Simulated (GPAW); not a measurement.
# Local fields in the dielectric function of BeTe (F-43m), part 2 of 2

What do local fields and a kernel do to the response of BeTe (F-43m)?

GPAW 26.7.0; PBE and many-body steps on it, plane waves.

So far. Step 4 (ALDA response): The static value is 7.52. Step 5 (RPA response, local-field cutoff (10×10×10 mesh, 56 …): The static value is 7.93.

The database entry behind the starting cell differs from later determinations by our own check (an axis about 1.5 % short against later determinations), so it need not match the best structure at ambient conditions.

## Step 5: RPA response, local-field cutoff (10×10×10 mesh, 56 bands, screening to 5 eV, broadening 0.2 eV) (continued)

Level of this step: linear response, RPA, on PBE, plane waves, PAW (GPAW).

RPA, broadening 0.2 eV. ε₂ against photon energy; read off at these points:

```tsv
photon energy (eV)	xx, no local fields	xx, local fields
0	0	0
1	0.107	0.107
2	0.286	0.286
3	0.854	0.854
4	7.92	7.92
5	24.1	24.1
6	17.1	17.1
7	5.01	5.01
8	4.08	4.08
9	2.82	2.82
10	1.68	1.68
11	1.31	1.31
12	0.926	0.926
13	0.691	0.691
14	0.648	0.648
15	0.469	0.469
16	0.457	0.457
17	0.271	0.271
18	0.199	0.199
19	0.173	0.173
20	0.200	0.200
21	0.171	0.171
22	0.160	0.160
23	0.123	0.123
24	0.106	0.106
25	0.0922	0.0922
26	0.0784	0.0784
27	0.0663	0.0663
28	0.0590	0.0590
29	0.0464	0.0464
30	0.0473	0.0473
31	0.0372	0.0372
32	0.0343	0.0343
33	0.0326	0.0326
34	0.0279	0.0279
35	0.0232	0.0232
36	0.0236	0.0236
37	0.0188	0.0188
38	0.0178	0.0178
39	0.0146	0.0146
```

## Step 6: RPA response, fewer bands (10×10×10 mesh, 6 bands, screening to 50 eV, broadening 0.2 eV)

The input, run.py:

```python
import json
import numpy as np
from gpaw.mpi import world
from gpaw.response.df import DielectricFunction

df = DielectricFunction('full.gpw',
    ecut=50,
    nbands=6,
    eta=0.2,
    frequencies={'type': 'nonlinear', 'domega0': 0.05, 'omega2': 10.0},
    intraband=False,
    txt='df.txt')
res = {'optical': {}, 'eels': []}
for d in 'x':
    y0, y = df.get_dielectric_function(direction=d, xc='RPA', filename=None)
    res['optical'][d] = [y0.real, y0.imag, y.real, y.imag]
res['w'] = df.get_frequencies()
for q_c in []:
    res['eels'].append(df.get_eels_spectrum(q_c=q_c, xc='RPA', filename=None))

if world.rank == 0:
    with open('result.json', 'w') as f:
        json.dump(res, f, default=lambda x: x.tolist())
```

On the command line:

```
mpirun -n 8 gpaw python run.py
```

Numbers of over 12 decimals in the logs are rounded to 6 here.

Output:

```text
Using integrator: PointIntegrator
NonLinearFrequencyDescriptor(from 0.000 to 19.217 eV, 215 points)
Nonperiodic BCs:  [False False False]
Using integrator: PointIntegrator
NonLinearFrequencyDescriptor(from 0.000 to 19.217 eV, 215 points)
Nonperiodic BCs:  [False False False]

Calculating chi0 body with:
    Ground state adapter containing:
    Number of spins: 1
    Number of kpoints: 1000
    Number of irreducible kpoints: 47
    Number of completely occupied states: 4
    Number of partially occupied states: 4
    Occupied states memory: 0.84375 M / cpu

[...]
Ground state adapter containing:
    Number of spins: 1
    Number of kpoints: 1000
    Number of irreducible kpoints: 47
    Number of completely occupied states: 4
    Number of partially occupied states: 4
    Occupied states memory: 0.84375 M / cpu

    Linear response parametrization:
    Number of frequency points: 215
    Planewave cutoff: 50.0
    Number of bands: 6
    Number of planewaves: 27
    Broadening (eta): 0.2
Integrating chi0 head and wings.

Symmetries of q_c:
    Direct symmetries (Uq -> q): 24
    Indirect symmetries (TUq -> q): 24
In total 48 allowed symmetries.

  [... matrices ...]
47 groups of equivalent kpoints. 95.3% reduction.

Integral kind: spectral function wings
```

The job ended after 3.3 s (8 MPI ranks of Arm Neoverse V1, shared host; peak memory 0.89 GiB).

Numbers from this step:

```yaml
eps_at_zero_frequency: 6.239
the_same_without_local_fields: 6.711
```

## Step 7: RPA response, scissors (10×10×10 mesh, 56 bands, screening to 50 eV, broadening 0.2 eV)

run.py, as its differences from that of step 6:

```diff
@@ -7,3 +7,3 @@
     ecut=50,
-    nbands=6,
+    nbands=56,
     eta=0.2,
@@ -11,2 +11,3 @@
     intraband=False,
+    eshift=0.5,
     txt='df.txt')
```

On the command line:

```
mpirun -n 8 gpaw python run.py
```

Output:

```text
Using integrator: PointIntegrator
NonLinearFrequencyDescriptor(from 0.000 to 71.529 eV, 362 points)
Nonperiodic BCs:  [False False False]
Using integrator: PointIntegrator
NonLinearFrequencyDescriptor(from 0.000 to 71.529 eV, 362 points)
Nonperiodic BCs:  [False False False]

Calculating chi0 body with:
    Ground state adapter containing:
    Number of spins: 1
    Number of kpoints: 1000
    Number of irreducible kpoints: 47
    Number of completely occupied states: 4
    Number of partially occupied states: 4
    Occupied states memory: 0.84375 M / cpu

[...]
Ground state adapter containing:
    Number of spins: 1
    Number of kpoints: 1000
    Number of irreducible kpoints: 47
    Number of completely occupied states: 4
    Number of partially occupied states: 4
    Occupied states memory: 0.84375 M / cpu

    Linear response parametrization:
    Number of frequency points: 362
    Planewave cutoff: 50.0
    Number of bands: 56
    Number of planewaves: 27
    Broadening (eta): 0.2
Integrating chi0 head and wings.

Symmetries of q_c:
    Direct symmetries (Uq -> q): 24
    Indirect symmetries (TUq -> q): 24
In total 48 allowed symmetries.

  [... matrices ...]
47 groups of equivalent kpoints. 95.3% reduction.

Integral kind: spectral function wings
```

Elapsed: 4.3 s, on 8 MPI ranks; peak memory 1.7 GiB; 34 s of CPU time.

Numbers from this step:

```yaml
eps_at_zero_frequency: 6.580
the_same_without_local_fields: 7.351
```

The static value is 6.58.

## Step 8: RPA response, unknown integration mode (10×10×10 mesh, 56 bands, screening to 30 eV, broadening 0.2 eV)

run.py, as its differences from that of step 7:

```diff
@@ -6,3 +6,3 @@
 df = DielectricFunction('full.gpw',
-    ecut=50,
+    ecut=30,
     nbands=56,
@@ -11,3 +11,3 @@
     intraband=False,
-    eshift=0.5,
+    integrationmode='gaussian',
     txt='df.txt')
```

On the command line:

```
mpirun -n 8 gpaw python run.py
```

Output:

```text

--- the script ended with ---
ValueError: Integration mode "gaussian" not implemented.
```

Wall time 13 s (8 MPI ranks); peak memory 1.1 GiB.

The run stopped with an error after 13 s.

The program's words: ValueError: Integration mode "gaussian" not implemented.

The fault put into this input: unknown integration mode.

## Step 9: The runs together

Times are wall times on 8 MPI ranks of Arm Neoverse V1, shared host, good to a factor of about two.

```tsv
run	ε(0)	without local fields	time
RPA response	7.05	7.93	15 s
ALDA response	7.52	7.93	5.9 s
RPA response, local-field cutoff (10×10×10 mesh, 56 bands, screening to 5 eV, broadening 0.2 eV)	7.93	7.93	5.3 s
RPA response, fewer bands (10×10×10 mesh, 6 bands, screening to 50 eV, broadening 0.2 eV)	6.24	6.71	3.3 s
RPA response, scissors (10×10×10 mesh, 56 bands, screening to 50 eV, broadening 0.2 eV)	6.58	7.35	4.3 s
```

## Step 10: What came out

```json
{"RPA response": "ε(0) 7.05", "ALDA response": "ε(0) 7.52", "RPA response, local-field cutoff (10×10×10 mesh, 56 bands, screening to 5 eV, broadening 0.2 eV)": "ε(0) 7.93", "RPA response, fewer bands (10×10×10 mesh, 6 bands, screening to 50 eV, broadening 0.2 eV)": "ε(0) 6.24", "RPA response, scissors (10×10×10 mesh, 56 bands, screening to 50 eV, broadening 0.2 eV)": "ε(0) 6.58"}
```

What this shows: In the optical limit the electronic ε(0) is 7.05, against 7.93 without local fields. ALDA response: ε(0) = 7.52. RPA response, local-field cutoff (10×10×10 mesh, 56 bands, screening to 5 eV, broadening 0.2 eV): ε(0) = 7.93. RPA response, fewer bands (10×10×10 mesh, 6 bands, screening to 50 eV, broadening 0.2 eV): ε(0) = 6.24. RPA response, scissors (10×10×10 mesh, 56 bands, screening to 50 eV, broadening 0.2 eV): ε(0) = 6.58. ε(0) converges slowly with a Γ-centred mesh, and this one is not shown settled. Unless a shift is named, the levels are those of the density functional, and only a kernel with a long-range part can bind an exciton.

[Paths, hosts, dates, memory and timing lines, banners, echoed tables and standing remarks are left out of the program output.]

[Logs are printed without paths, hosts, clocks, repeated set-up lines and the standing remarks that a program may print on its own settings, such as how far it seeks lower states.]

[Runs of the session that timed out or met a known fault of the program may be left out.]

[Hosts, paths, dates, database ids (printed as entryN), source tags and the programs' standing remarks are cut or masked in the printed files.]
